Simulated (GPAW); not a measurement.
# The (100) face of bcc Ta (8-atom slab): surface electronic structure, part 4 of 4

Aim: the bands that angle-resolved photoemission would see on the (100) face of bcc Ta (8-atom slab), and the vacuum level. Spin–orbit coupling is left out of the bands unless a step names it.

GPAW 26.7.0; DFT, PBEsol, PAW datasets of GPAW, plane waves, scalar-relativistic.

So far, work function, upper face (eV): step 3 (relaxation) 3.87; step 4 (bands by layer) 3.87.

## Step 5: Core levels by total-energy differences

System of this step: Ta. The cell holds 32 atoms: 32 Ta. Its edges and angles: a = 6.605 Å, b = 6.605 Å, c = 24.559 Å, α = 90.0°, β = 90.0°, γ = 90.0°. It derives from Ta. How the cell was made: stoichiometric; both faces alike. Regions: L1, 4 atoms (4 Ta); L2, 4 atoms (4 Ta); L3, 4 atoms (4 Ta); mid, 8 atoms (8 Ta); rest, 12 atoms (12 Ta). Vacuum lies along c.

Core levels are what XPS measures. Each chosen atom gets a core hole in a self-consistent pass of its own, in a cell repeated 2×2×1 to part the hole from its images.

File run.py:

```python
import json
import numpy as np
from ase import Atoms
from ase.parallel import paropen
from gpaw import GPAW, PW, FermiDirac, Mixer, MixerDif, setup_paths

setup_paths.insert(0, '.')
atoms = Atoms(['Ta', 'Ta', 'Ta', 'Ta', 'Ta', 'Ta', 'Ta', 'Ta', 'Ta', 'Ta', 'Ta', 'Ta', 'Ta', 'Ta', 'Ta', 'Ta', 'Ta', 'Ta', 'Ta', 'Ta', 'Ta', 'Ta', 'Ta', 'Ta', 'Ta', 'Ta', 'Ta', 'Ta', 'Ta', 'Ta', 'Ta', 'Ta'],
              cell=[[6.60512, 0.0, 0.0], [0.0, 6.60512, 0.0], [0.0, 0.0, 24.55896]],
              scaled_positions=[[0.5, 0.5, 0.725877], [0.5, 1.0, 0.725877], [1.0, 0.5, 0.725877], [1.0, 1.0, 0.725877], [0.25, 0.25, 0.668003], [0.25, 0.75, 0.668003], [0.75, 0.25, 0.668003], [0.75, 0.75, 0.668003], [0.5, 0.5, 0.601488], [0.5, 1.0, 0.601488], [1.0, 0.5, 0.601488], [1.0, 1.0, 0.601488], [0.25, 0.25, 0.533619], [0.25, 0.75, 0.533619], [0.75, 0.25, 0.533619], [0.75, 0.75, 0.533619], [0.5, 0.5, 0.466381], [0.5, 1.0, 0.466381], [1.0, 0.5, 0.466381], [1.0, 1.0, 0.466381], [0.25, 0.25, 0.398519], [0.25, 0.75, 0.398519], [0.75, 0.25, 0.398519], [0.75, 0.75, 0.398519], [0.5, 0.5, 0.331998], [0.5, 1.0, 0.331998], [1.0, 0.5, 0.331998], [1.0, 1.0, 0.331998], [0.25, 0.25, 0.274118], [0.25, 0.75, 0.274118], [0.75, 0.25, 0.274118], [0.75, 0.75, 0.274118]],
              pbc=(True, True, True))
params = dict(mode=PW(420),
              xc='PBEsol',
              kpts={'size': (6, 6, 1), 'gamma': True},
              occupations=FermiDirac(0.05),
              nbands=-8,
              maxiter=200,
              txt='gs.txt',
              mixer=Mixer(0.05, 8, 80))
atoms.calc = calc = GPAW(**params)
atoms.get_potential_energy()
ef = calc.get_fermi_level()
nk, ns = len(calc.get_ibz_k_points()), calc.get_number_of_spins()
out = dict(free=atoms.get_potential_energy(force_consistent=True), ef=ef, nel=calc.get_number_of_electrons(), cell=atoms.cell[:], frac=atoms.get_scaled_positions(wrap=False),
           eig=[[calc.get_eigenvalues(k, s) for k in range(nk)] for s in range(ns)], forces=atoms.get_forces(apply_constraint=False))
out['v'] = calc.get_electrostatic_potential().mean(axis=(0, 1))
out['site_potential'] = calc.get_atomic_electrostatic_potentials()
e0 = out['free'] + calc.get_reference_energy()
out['levels'] = {}
for i in [0, 4, 8, 12]:
    hole = atoms.copy()
    hole.calc = GPAW(**{**params, 'charge': -1, 'txt': f'hole{i}.txt', 'setups': {**params.get('setups', {}), i: 'hole' + params.get('setups', {}).get(atoms[i].symbol, '')}})
    out['levels'][i] = hole.get_potential_energy(force_consistent=True) + hole.calc.get_reference_energy() - e0
    with paropen('out.json', 'w') as f:
        json.dump(out, f, default=lambda a: a.tolist())
```

Launch:

```sh
$ gpaw-setup -f PBEsol Ta > setup.log
$ gpaw-setup -f PBEsol --core-hole=4f,1.0 --name=hole Ta > setup.log
$ OMP_NUM_THREADS=1 mpirun -n 8 gpaw python run.py > run.log
```

Numbers of over 12 decimals in the logs are rounded to 6 here.

Log:

```text
__  _  _
 | _ |_)|_||  |
 |__||  | ||/\| - 26.7.0

units:  Angstrom and eV
cores:  8
OpenMP: True

Versions:

Paths:

Git-hashes:

OMP_NUM_THREADS: 1

Environment variables:
  GPAW_CPUPY:          False
  GPAW_DEBUG:          False
  GPAW_MPI_BACKEND:    cgpaw
  GPAW_MPI_OPTIONS:    None
  GPAW_NO_C_EXTENSION: False
  GPAW_NO_GPU_MPI:     False
  GPAW_TRACE:          False
  GPAW_USE_GPUS:       False

Input parameters:
  mode=PW(ecut=420.0),
  kpts=MonkhorstPack(size=(6, 6, 1), gamma=True),
  maxiter=200,
  mixer=Pulay(name='pulay', nmaxold=8, beta=0.05, weight=80, sigma=0.015, g_ss=None),
  nbands=-8,
  occupations=Occupations(name='fermi-dirac', width=0.05, fixmagmom=False),
  xc=XC(name='PBEsol')

Diagonalizing LCAO Hamiltonian
Converting LCAO to pw mode
     .---------------.
    /|               |
   / |               |
  /  |               |
 *   |               |
 |   |               |
 |   |               |
 |   |               |
[...]
| Ta|     Ta        |
 |   |  Ta      Ta   |
 Ta  |   Ta          |
 |   |Ta      Ta     |
 | Ta|     Ta        |
 |   |  Ta      Ta   |
 Ta  |   Ta          |
 |   |Ta      Ta     |
 | Ta|     Ta        |
 |   |  Ta      Ta   |
 Ta  |   Ta          |
 |   |Ta      Ta     |
 | Ta|     Ta        |
 |   |  Ta      Ta   |
 Ta  |   Ta          |
 |   |Ta      Ta     |
[...]
|   |               |
 |   |               |
 |   .---------------.
 |  /               /
 | /               /
 |/               /
 *---------------*

Atoms  # Å, Bohr magnetons
|    | symbol |        x |        y |         z |    initial magnetic moments |
|----|--------|----------|----------|-----------|-----------------------------|
|  0 |     Ta | 3.302560 | 3.302560 | 17.826784 | ( 0.0000,  0.0000,  0.0000) |
|  1 |     Ta | 3.302560 | 6.605120 | 17.826784 | ( 0.0000,  0.0000,  0.0000) |
|  2 |     Ta | 6.605120 | 3.302560 | 17.826784 | ( 0.0000,  0.0000,  0.0000) |
[...]
| 30 |     Ta | 4.953840 | 1.651280 |  6.732053 | ( 0.0000,  0.0000,  0.0000) |
| 31 |     Ta | 4.953840 | 4.953840 |  6.732053 | ( 0.0000,  0.0000,  0.0000) |

Unit cell  # Å
| periodic |        x |        y |         z |   lengths |    angles |
|----------|----------|----------|-----------|-----------|-----------|
|      yes | 6.605120 | 0.000000 |  0.000000 |  6.605120 | 90.000000 |
|      yes | 0.000000 | 6.605120 |  0.000000 |  6.605120 | 90.000000 |
|      yes | 0.000000 | 0.000000 | 24.558960 | 24.558960 | 90.000000 |

Number of symmetries: 8
Symmetry operations  # r_c * U_cc + t_c -> r_c
|   | kind |            matrix            |
|---|------|------------------------------|
| 0 |  E   |  1, 0, 0,  0, 1, 0,  0, 0, 1 |
| 1 |  σ   |  1, 0, 0,  0,-1, 0,  0, 0, 1 |
[...]
|    d |        |      23.579 |    1.307 |

    Using partial waves for Ta as LCAO basis

Reference energy: -13569476.489888  # eV

eigensolver:
  PPCG
  Converge bands: occupied
  niter=2

density mixing:
  Pulay-Mixer
  Linear mixing parameters: 0.05
  Old densities: 8
  Fourier metric: weight=80, sigma=0.015

occupation numbers:
  Fermi-Dirac:
    width: 0.0500  # eV

poisson solver:
  ecut: 3360.0  # eV

xc functional:
  name: PBEsol with 2 nearest neighbor stencil

Initialization done in: 16.521 s

convergence criteria:
- Maximum [total energy] change in last 3 cyles: 0.0005 eV / valence electron
- Maximum integral of absolute [dens]ity change: 0.0001 electrons / valence electron
- Maximum integral of absolute [eigenst]ate change: 4e-08 eV^2 / valence electron
maximum number of iterations: 200

SCF iterations
|iter     |     time |      energy | eigst |  dens |
|---------|----------|-------------|-------|-------|
|iter:   1|       0s | -344.464276 | +0.18 |       |
|iter:   2|      18s | -335.491769 | +0.07 | -1.13 |
|iter:   3|      36s | -330.680720 | -0.80 | -1.16 |
|iter:   4|      55s | -327.363897 | -0.70 | -1.23 |
[...]
|iter:  10|     164s | -323.659170 | -1.88 | -1.90 |
|iter:  11|     182s | -323.731363 | -2.14 | -2.05 |
|iter:  12|     200s | -323.749160c| -2.07 | -2.05 |
|iter:  13|     219s | -323.748375c| -2.78 | -2.33 |
|iter:  14|     237s | -323.817193c| -2.34 | -2.45 |
[...]
|iter:  27|     475s | -323.800973c| -4.78 | -3.77 |
|iter:  28|     493s | -323.801166c| -4.88 | -3.99 |
|iter:  29|     511s | -323.801258c| -5.03 | -4.22c|
|iter:  30|     529s | -323.801371c| -5.15 | -4.20c|
|iter:  31|     547s | -323.801437c| -5.25 | -4.30c|
[...]
|iter:  50|     807s | -323.801665c| -7.31 | -5.32c|
|iter:  51|     818s | -323.801666c| -7.38 | -5.29c|
|iter:  52|     829s | -323.801667c| -7.50c| -5.28c|

Converged in 52 steps
SCF loop duration: 847.725 s (16.302 s/step)
Energy contributions relative to reference atoms: (reference = -13569476.489888)

Energy contributions:
  Kinetic:         189.459822
  Coulomb:        -204.777304
  Zero:             -8.901941
  External:          0.000000
  Xc:             -299.450064
  Entropy:          -0.264359
  Spinorbit:         0.000000
  ----------------------------
  Free energy:    -323.933847
  Extrapolated:   -323.801667

dipole moment: (190.028195, 190.028195, -0.000202)  # |e|*Ang

Fermi level: 4.677
Eigenvalues  # (at kpt = [0.000, 0.000, 0.000])
| band index |      eig [eV] | occ [0-2] |
|------------|---------------|-----------|
|          0 |       -63.031 |     2.000 |
|        ... |               |           |
|        193 |         4.387 |     1.994 |
|        194 |         4.387 |     1.994 |
[...]
|        208 |         5.436 |     0.000 |
|        ... |               |           |
|        215 |         5.524 |     0.000 |

No gap
No difference between direct/indirect transitions

Forces  # eV/Ang
|        x |        y |        z |
|----------|----------|----------|
|  0.00000 |  0.00000 | -0.02720 |  # Ta   0
|  0.00000 |  0.00000 | -0.02718 |  # Ta   1
|  0.00000 |  0.00000 | -0.02718 |  # Ta   2
[...]
| -0.00000 |  0.00000 |  0.02851 |  # Ta  30
| -0.00000 | -0.00000 |  0.02851 |  # Ta  31

Force computation time: 4.217  # s
```

Elapsed: 46 min, on 8 MPI ranks of Arm Neoverse V1, shared host.

The run was cut off at its time limit.

## Step 6: Summary of results

- work function: 3.87 eV
- states held at the top: 0.02 eV at Γ (48 % on each face); 0.04 eV at Γ (49 % on each face); 0.53 eV at Γ (41 % on each face)

**Reading.** The Fermi level of the (100) face of bcc Ta (8-atom slab) lies 3.87 eV below the vacuum. 3 levels of weight over 0.3 between −3.0 and 1.6 eV at the labelled points keep to the outer layers (over 36 % in the top region, under 6 % in the middle), as surface states do (in so thin a slab a quantum-well level with a node in the middle can look the same); of these the nearest to the zero is at 0.02 eV (Γ). Small or evenly spaced maxima in the DOS and spectra can be ripples of the k-mesh or the slab's few quantum-well levels. Spin–orbit coupling is left out, which matters for the heavy atoms here. The slab's own atoms span 11.1 Å, so bulk bands appear as a few quantum-well levels, and states of the two faces can mix.

[Logs are printed without paths, hosts, clocks, repeated set-up lines and the standing remarks that a program may print on its own settings, such as how far it seeks lower states.]

[Hosts, paths, dates, database ids (printed as entryN), source tags and the programs' standing remarks are cut or masked in the printed files.]

[Maps of the electrostatic potential energy from the unnamed code leave out the sawtooth potential of an applied field or a dipole correction, so their vacuum need not be flat; work functions include it.]
